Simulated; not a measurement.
# Collinear magnetic orders of EuIr2, part 2 of 2

Aim: find out whether EuIr2 carries moments, and which collinear order costs least.

Plane-wave spin-polarised DFT; first run at LDA with U = 6 eV on Eu f; each input names its own settings.

So far, largest site moment (μB): step 2 (start 1: ferro ++) 6.84; step 3 (order 2, typed as antiferro +−) 6.81; step 4 (order 3, typed as antiferro q=(0,1/2,1/2) +−+−) 6.82.

### 5. Start 4: antiferro q=(0,0,1/2) +−−+

Level of this step: LDA with U = 6 eV on Eu f; plane-wave spin-polarised DFT, collinear, default PAW files, self-consistent single point.

The density is converged from the given moments; the state reached depends on that start.

The cell is doubled to 12 atoms to hold this order.

This run holds the same structure in another cell (b 10.796 → 5.398 Å, c 9.350 → 10.796 Å, α 30.0 → 60.0°, β 54.7 → 60.0°).

The input, input.yaml:

```yaml
crystal:
  lattice:
    - [0.0, 3.81706779, 3.81706779]
    - [3.81706779, 0.0, 3.81706779]
    - [7.63413558, 7.63413558, 0.0]
  atoms:
    - { symbol: Eu, position: [0.75, 0.75, 0.375], spin: 7.0 }
    - { symbol: Eu, position: [0.75, 0.75, 0.875], spin: -7.0 }
    - { symbol: Eu, position: [0.5, 0.5, 0.25], spin: -7.0 }
    - { symbol: Eu, position: [0.5, 0.5, 0.75], spin: 7.0 }
    - { symbol: Ir, position: [0.125, 0.625, 0.0625] }
    - { symbol: Ir, position: [0.125, 0.625, 0.5625] }
    - { symbol: Ir, position: [0.125, 0.125, 0.3125] }
    - { symbol: Ir, position: [0.125, 0.125, 0.8125] }
    - { symbol: Ir, position: [0.625, 0.125, 0.0625] }
    - { symbol: Ir, position: [0.625, 0.125, 0.5625] }
    - { symbol: Ir, position: [0.125, 0.125, 0.0625] }
    - { symbol: Ir, position: [0.125, 0.125, 0.5625] }
magnetization:
  spin_polarized: true
kpoints:
  mp_grid: { grid: [8, 8, 4] }
hamiltonian:
  xc: lda
  hubbard:
    sites: [{ species: Eu, l: f, u_eff: 6.0 }]
    projectors: ortho-atomic
scf:
  occupations: { method: fermi_dirac, width: 0.1 }
  lower_state_search: "off"
checkpoint:
  write: ground.run
  compress: false
  write_wavefunctions: false
  write_every: 100000
```

Started as:

```bash
dft run input.yaml --threads 4 --pin off --max-ram 8192MiB --backend cpu --events-out ev --progress --plain --runs-dir out
```

Numbers of over 12 decimals in the logs are rounded to 6 here.

What it wrote:

```text
[...]
Crystal: 12 atoms, lattice volume = 222.459 Å³
Basis set: ecut = 420 eV, 4247 PW (Γ)
Bands: 140, of which v1, the nominal top of the filled ones, is band 102 counted from 1 (101 counted from 0)
Symmetry: 12 space group operations
[...]
k-points: 35 of 256
[...]
Starting moments: Σ|m| = 28 μB on 4 of 12 sites
[...]
Free energy (F): -127572.990006 eV
[...]
Internal energy: -127572.524462 eV  (E = F + TS)
E sigma→0 (E₀):  -127572.757234 eV
Entropy (-TS):   -0.465544 eV (-38.795 meV/atom)
Fermi energy:    18.958238 eV
[...]
Occupation matrices written to <dir>
[key lines of the parts left out:]
SCF converged after 19 iterations
Magnetization: -0.0000 μB (102.0000 up, 102.0000 down)
```

Wall time 56 s (4 threads of Arm Neoverse V2, shared host); peak memory 2.2 GiB; 3.7 min of CPU time.

The run ends antiferromagnetic, with moments up to 6.82 μB, 7.27 meV an atom above the first run in free energy.

### 6. Start 5: antiferro q=(0,0,1/2) +−+−

The density is converged from the given moments; the state reached depends on that start.

This order needs a doubled cell of 12 atoms.

Changes to input.yaml since step 5:

```diff
@@ -8,4 +8,4 @@
     - { symbol: Eu, position: [0.75, 0.75, 0.875], spin: -7.0 }
-    - { symbol: Eu, position: [0.5, 0.5, 0.25], spin: -7.0 }
-    - { symbol: Eu, position: [0.5, 0.5, 0.75], spin: 7.0 }
+    - { symbol: Eu, position: [0.5, 0.5, 0.25], spin: 7.0 }
+    - { symbol: Eu, position: [0.5, 0.5, 0.75], spin: -7.0 }
     - { symbol: Ir, position: [0.125, 0.625, 0.0625] }
```

What it wrote:

```text
[...]
Crystal: 12 atoms, lattice volume = 222.459 Å³
Basis set: ecut = 420 eV, 4247 PW (Γ)
Bands: 140, of which v1, the nominal top of the filled ones, is band 102 counted from 1 (101 counted from 0)
Symmetry: 12 space group operations
[...]
k-points: 35 of 256
[...]
Starting moments: Σ|m| = 28 μB on 4 of 12 sites
[...]
Free energy (F): -127572.992594 eV
[...]
Internal energy: -127572.531272 eV  (E = F + TS)
E sigma→0 (E₀):  -127572.761933 eV
Entropy (-TS):   -0.461322 eV (-38.443 meV/atom)
Fermi energy:    18.955138 eV
[...]
Occupation matrices written to <dir>
[key lines of the parts left out:]
SCF converged after 19 iterations
Magnetization: 0.0000 μB (102.0000 up, 102.0000 down)
```

Elapsed: 55 s, on 4 threads; peak memory 2.2 GiB; 3.7 min of CPU time.

The run ends antiferromagnetic, with moments up to 6.83 μB, 7.05 meV an atom above the first run in free energy.

### 7. Ranking

Lowest of the starts tried; no proof of the ground state. Ranking, by row:

| typed order | final state | order kept | energy over the lowest (meV an atom) | energy (meV a magnetic atom) | largest moment (μB) | net moment (μB a cell) | atoms |
| --- | --- | --- | --- | --- | --- | --- | --- |
| ferro ++ | ferromagnetic | yes | 0 | 0 | 6.844 | 13.27 | 6 |
| antiferro q=(0,0,1/2) +-+- | antiferromagnetic | yes | 7.051 | 21.15 | 6.826 | 0 | 12 |
| antiferro q=(0,0,1/2) +--+ | antiferromagnetic | yes | 7.267 | 21.8 | 6.816 | 0 | 12 |
| antiferro q=(0,1/2,1/2) +-+- | antiferromagnetic | yes | 7.467 | 22.4 | 6.819 | 0 | 12 |
| antiferro +- | antiferromagnetic | yes | 10.37 | 31.1 | 6.812 | 0 | 6 |

### 8. Do the couplings give these energies?

Couplings from a run on the lowest state (constrained moments), the nearest shells, then any above a tenth of the largest J:

| pair | distance (Å) | mean J (meV) | range within the shell (meV) |
| --- | --- | --- | --- |
| Eu–Eu | 3.31 | 1.92 | 0 |
| Eu–Eu | 5.40 | 0.376 | 0 |
| Eu–Eu | 6.33 | 0.559 | 0 |
| Eu–Eu | 7.63 | 0.0616 | 0 |
| Eu–Eu | 8.32 | 0.0102 | 0 |
| Eu–Eu | 9.35 | 0.0184 | 0 |
| Eu–Eu | 9.92 | 0.0236 | 0.012 |

With E = −Σ J e·e over ordered pairs, summed pair by pair out to 10.80 Å, the orders cost (meV a magnetic atom):

| typed order | self-consistent | from the couplings |
| --- | --- | --- |
| ferro ++ | 0.0 | 0.0 |
| antiferro q=(0,0,1/2) +-+- | 21.2 | 20.2 |
| antiferro q=(0,0,1/2) +--+ | 21.8 | 21.0 |
| antiferro q=(0,1/2,1/2) +-+- | 22.4 | 21.5 |
| antiferro +- | 31.1 | 29.8 |

### 9. Results

```json
{
 "lowest state found": "ferromagnetic (typed ferro ++)",
 "largest site moment in that state": "6.84 μB",
 "net moment a cell in that state": "13.3 μB",
 "next state": "antiferromagnetic, 21.2 meV a magnetic atom higher"
}
```

In words: Of the runs that finished, the ferromagnetic state from the start «ferro ++» lies lowest, with moments up to 6.84 μB, 21 meV a magnetic atom below the next, an antiferromagnetic state. The moments on Eu change by no more than 1 % between the orders, so they keep their size. The couplings rank the orders as the self-consistent runs do; the largest miss is 1.30 meV, on an order at 31.1 meV.

To bear in mind: Only free energies at a smearing of 0.1 eV are compared; with states at the Fermi level the differences shift at zero width. Only 5 distinct collinear end states were compared; further patterns, canted and longer-period orders are not in the ranking. The cell is a computed entry of a database, at its computed volume; whether it is the phase that this substance takes at low temperature was not checked, so the results belong to this structure alone. The program's own search for lower states was off in the run that this rests on. The 4f shell is half filled, so it carries no orbital moment to first order.

[Logs and program files are shortened in this print: banners, set-up blocks, solver, clock and traceback lines can be left out without a mark of their own.]

[Logs are printed without paths, hosts, clocks, repeated set-up lines and the standing remarks that a program may print on its own settings, such as how far it seeks lower states.]

[Hosts, paths, dates, database ids (printed as entryN), source tags and the programs' standing remarks are cut or masked in the printed files.]

[Where a cell is said to come from a database of computed structures, the database is the Materials Project.]
